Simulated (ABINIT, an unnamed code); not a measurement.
# How the form of the self-energy moves the gap of AlAs (F-43m), part 2 of 2

Wanted: the gap of AlAs (F-43m) under several approximations, with cost.

ABINIT 10.8.3; PBE and many-body steps on it, plane waves. Known limits of the many-body steps: not at the basis limit; no spin-orbit coupling.

So far. Step 4 (G0W0, Godby-Needs plasmon pole): The gap on the mesh goes from 1.44 eV to 2.00 eV, a correction of +0.56 eV. Step 5 (G0W0, von der Linden-Horsch plasmon pole): Against G0W0 in ABINIT (6×6×6 mesh, 179 bands, screening to 212.2 eV, Godby-Needs plasmon pole), the gap moves by +0.105 eV.

## (6) G0W0, Hybertsen-Louie plasmon pole

Level of this step: G0W0 on PBE, plane waves, norm-conserving pseudopotentials (ABINIT).

run.abi reads:

```
acell 3*1.0 Angstrom
rprim 
  0.000000000000 2.830400000000 2.830400000000
  2.830400000000 0.000000000000 2.830400000000
  2.830400000000 2.830400000000 -0.000000000000
ntypat 2
znucl 13 33
natom 2
typat 1 2
xred 
  0.000000000000 0.000000000000 0.000000000000
  0.250000000000 0.250000000000 0.250000000000
pp_dirpath "pseudos"
pseudos "Al.upf, As.upf"
ecut 44
ngkpt 6 6 6
nshiftk 1
shiftk 0 0 0
kptopt 1
chksymbreak 0
istwfk *1
occopt 1
irdwfk 1
optdriver 4
nband 179
gwcalctyp 0
ecutsigx 44
symsigma 1
nkptgw 2
kptgw 
  0.0000000000 0.0000000000 0.0000000000
  0.5000000000 0.5000000000 0.0000000000
bdgw 
  11 17
  12 15
ecuteps 7.8
irdscr 1
ppmodel 2
indata_prefix "in"
outdata_prefix "out"
tmpdata_prefix "tmp"
```

The run is started by

```console
$ OMP_NUM_THREADS=1 mpirun -n 4 abinit run.abi > log
```

The program printed:

```text
.Version 10.8.3 of ABINIT. v10.8.2 released Aug 2026.

 Symmetries : space group F-4 3 m (#216); Bravais cF (face-center cubic)
[... echo of the input left out ...]
== DATASET  1 ==================================================================
-   mpi_nproc: 4, omp_nthreads: 1 (-1 if OMP is not activated)

--- !DatasetInfo
iteration_state: {dtset: 1, }
dimensions: {natom: 2, nkpt: 16, mband: 179, nsppol: 1, nspinor: 1, nspden: 1, mpw: 4314, }
cutoff_energies: {ecut:  44.0, pawecutdg:  -1.0, }
[...]
Band     E0 <VxcDFT>   SigX SigC(E0)      Z dSigC/dE  Sig(E)    E-E0       E
[...]
14   5.870  -8.455  -4.893  -4.178   0.865  -0.156  -8.988  -0.533   5.337
       15   6.735  -9.162  -5.383  -4.302   0.863  -0.158  -9.613  -0.452   6.283

== END DATASET(S) ==============================================================
================================================================================

 -outvars: echo values of variables after computation  --------
           etotal      0.0000000000E+00
            nband         179
             nkpt          16
          spgroup         216
 [... the other variables as echoed above ...]

 Calculation completed.
```

Numbers from this step:

| Quantity | Value |
| --- | --- |
| G0W0 gap on the points computed | 2.199 eV |
| starting gap on the mesh | 1.436 eV |
| k of the valence top | 0, 0, 0 |
| k of the conduction bottom | 0.5, 0.5, 0 |
| least direct G0W0 gap on the computed points | 2.859 eV |

Against G0W0 in ABINIT (6×6×6 mesh, 179 bands, screening to 212.2 eV, Godby-Needs plasmon pole), the gap moves by +0.199 eV.

## (7) One-shot Hartree-Fock

This step: one-shot Hartree-Fock on PBE, plane waves, norm-conserving pseudopotentials.

run.abi: that of step 6 with these lines changed.

```diff
@@ -24,4 +24,4 @@
 optdriver 4
-nband 179
-gwcalctyp 0
+nband 17
+gwcalctyp 5
 ecutsigx 44
@@ -35,5 +35,4 @@
   12 15
-ecuteps 7.8
-irdscr 1
-ppmodel 2
+ixc_sigma 40
+fftgw 31
 indata_prefix "in"
```

The program printed:

```text
.Version 10.8.3 of ABINIT. v10.8.2 released Aug 2026.

 Symmetries : space group F-4 3 m (#216); Bravais cF (face-center cubic)
[... echo of the input left out ...]
== DATASET  1 ==================================================================
-   mpi_nproc: 4, omp_nthreads: 1 (-1 if OMP is not activated)

--- !DatasetInfo
iteration_state: {dtset: 1, }
dimensions: {natom: 2, nkpt: 16, mband: 17, nsppol: 1, nspinor: 1, nspden: 1, mpw: 4314, }
cutoff_energies: {ecut:  44.0, pawecutdg:  -1.0, }
[...]
Band     E0 <VxcDFT>   SigX SigC(E0)      Z dSigC/dE  Sig(E)    E-E0       E
[...]
14   5.870  -8.455  -4.893   0.000   1.000   0.000  -4.893   3.562   9.432
       15   6.735  -9.162  -5.383   0.000   1.000   0.000  -5.383   3.779  10.514

== END DATASET(S) ==============================================================
================================================================================

 -outvars: echo values of variables after computation  --------
           etotal      0.0000000000E+00
            nband          17
             nkpt          16
          spgroup         216
 [... the other variables as echoed above ...]

 Calculation completed.
```

Numbers from this step:

```
quasiparticle gap on the points computed              : 6.797 eV
starting gap on the mesh                              : 1.436 eV
k of the valence top                                  : 0, 0, 0
k of the conduction bottom                            : 0.5, 0.5, 0
least direct quasiparticle gap on the computed points : 7.771 eV
```

Against G0W0 in ABINIT (6×6×6 mesh, 179 bands, screening to 212.2 eV, Godby-Needs plasmon pole), the gap moves by +4.797 eV.

## (8) The runs together

```csv
run,mesh,bands,screening cutoff (eV),DFT gap (eV),gap on the mesh (eV),direct (eV),ε∞ used
"G0W0, Godby-Needs plasmon pole",6×6×6,179,212.2,1.436,2.000,2.802,10.14
"G0W0, von der Linden-Horsch plasmon pole",6×6×6,179,212.2,1.436,2.105,2.939,10.14
"G0W0, Hybertsen-Louie plasmon pole",6×6×6,179,212.2,1.436,2.199,2.859,10.14
one-shot Hartree-Fock,6×6×6,-,-,1.436,6.797,7.771,-
```

## (9) What came out

```json
{
  "G0W0, Godby-Needs plasmon pole": "2.000 eV",
  "G0W0, von der Linden-Horsch plasmon pole": "2.105 eV",
  "G0W0, Hybertsen-Louie plasmon pole": "2.199 eV",
  "one-shot Hartree-Fock": "6.797 eV",
  "known limits": "not at the basis limit; no spin-orbit coupling"
}
```

G0W0, von der Linden-Horsch plasmon pole: +0.105 eV against G0W0, Godby-Needs plasmon pole. G0W0, Hybertsen-Louie plasmon pole: +0.199 eV against G0W0, Godby-Needs plasmon pole. One-shot Hartree-Fock: +4.797 eV against G0W0, Godby-Needs plasmon pole. Bare exchange alone opens the gap to 6.80 eV; against G0W0, correlation takes back 4.80 eV. Against experiment, by G0W0, Godby-Needs plasmon pole: the direct gap of 2.80 eV lies −0.22 eV from the measured 3.018 eV (direct, 300 K, quoted 2023). An exciton line or allowed optical edge lies below the quasiparticle gap by the binding energy; a forbidden edge can push the onset above it. These are gaps on the mesh, at modest bands and cutoff. The calculation has static nuclei and no excitons; a measured gap holds zero-point and thermal motion, which mostly lowers it. Bands and cutoff are finite, so the gap is not at the basis limit. The miss can reach some tenths of an eV and take either sign; the mesh is an error of its own. In the G0W0 runs levels were corrected at 2 k points alone, so a gap called «on the mesh» is the least over those, and an edge elsewhere would be missed. The many-body steps are scalar-relativistic: spin-orbit coupling is not in them.

[Paths, hosts, dates, memory and timing lines, banners, echoed tables and standing remarks are left out of the program output.]

[Logs are printed without paths, hosts, clocks, repeated set-up lines and the standing remarks that a program may print on its own settings, such as how far it seeks lower states.]

[Runs of the session that timed out or met a known fault of the program may be left out.]

[Hosts, paths, dates, database ids (printed as entryN), source tags and the programs' standing remarks are cut or masked in the printed files.]

[G0W0 gaps are taken among the corrected bands and points alone; a level outside them can change the order at an edge.]

[Where the unnamed code stands beside ABINIT at settings called matched, ABINIT's density can come from a denser mesh and the files from another edition; pairs whose starting gaps differed by over 0.03 eV were left out, so agreement reads better than it is.]
